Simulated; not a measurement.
# LiF (Griceite, Fm-3m): heat capacity C_V against temperature, fitted and tested on a withheld row

System: LiF (Griceite, Fm-3m), 1 Li and 1 F in the cell. Cell as run: a = 2.761, b = 2.761, c = 2.761 Å, angles 60.0, 60.0, 60.0°, 2 atoms. From the study “LiF (Griceite, Fm-3m): from the cell to its phonons”.

Method: DFT LDA, scalar-relativistic, plane waves, norm-conserving pseudopotentials. Settings shared by all rows: cutoff 1142.88 eV, 12×12×12 k-mesh, 4×4×4 q-mesh, fixed occupations, PAW set nc. Without the field, the optical modes at Γ form one degenerate level at 343 cm⁻¹. With the macroscopic field of the longitudinal modes the top of the zone-centre spectrum lies at 672 cm⁻¹, against 343 cm⁻¹ without it. These are harmonic frequencies at zero temperature: anharmonic shifts, linewidths and thermal expansion are left out.

Harmonic thermodynamic functions per atom, from the density of states. Interpolated from a 4×4×4 q mesh.

The table, with one value held back:

```tsv
temperature (K)	heat capacity C_V (J/mol-atom/K)
0	0.00
50	0.77
100	5.69
200	15.26
300	19.66
400	21.72
500	22.79
600	?
700	23.80
800	24.06
900	24.24
1000	24.37
```

**Question.** What heat capacity C_V should the row at temperature = 600 K hold? Fit a suitable law to the other rows.

**Law.** At high temperature the harmonic heat capacity approaches 3R as C_V = 3R (1 − Θ²/20T² + b/T⁴), a parabola in 1/T², with Θ the second-moment Debye temperature. Only rows above 0.85 × 3R are used. In symbols, C_V = c0 + c1 w + c2 w², w = 10⁴/T², with heat capacity C_V in J/mol-atom/K.

**Fit.** Least squares on 6 rows gives c0 = 24.9358, c1 = -57.6005 and c2 = 98.4032.

```tsv
temperature (K)	w	computed	fit	computed − fit
400	0.0625	21.72	21.720	0.000
500	0.04	22.79	22.789	0.001
700	0.020408	23.80	23.801	-0.001
800	0.015625	24.06	24.060	0.000
900	0.012346	24.24	24.240	0.000
1000	0.01	24.37	24.370	0.000
```

The intercept, 24.94, stands against 3R = 24.94 J/(mol K). From the linear term, Θ = √(−20 × 10⁴ c1 / c0) = 680 K.

**Prediction.** At temperature = 600 K, w = 0.027778, so the law predicts 23.412 J/mol-atom/K. The computed value is 23.41 J/mol-atom/K, within one unit of its last digit of the prediction. The row lies between fitted rows, so this is an interpolation. The miss is of the size of the rounding of the printed values.

Run time: 58 s on 4 threads of Intel Xeon Platinum 8488C (Sapphire Rapids), shared host (DFPT phonons, LDA, LiF, 2 atoms, k-mesh 12×12×12, cutoff 1142.9 eV, q-mesh 4×4×4).

[Logs are printed without paths, hosts, clocks, repeated set-up lines and the standing remarks that a program may print on its own settings, such as how far it seeks lower states.]

[Hosts, paths, dates, database ids (printed as entryN), source tags and the programs' standing remarks are cut or masked in the printed files.]
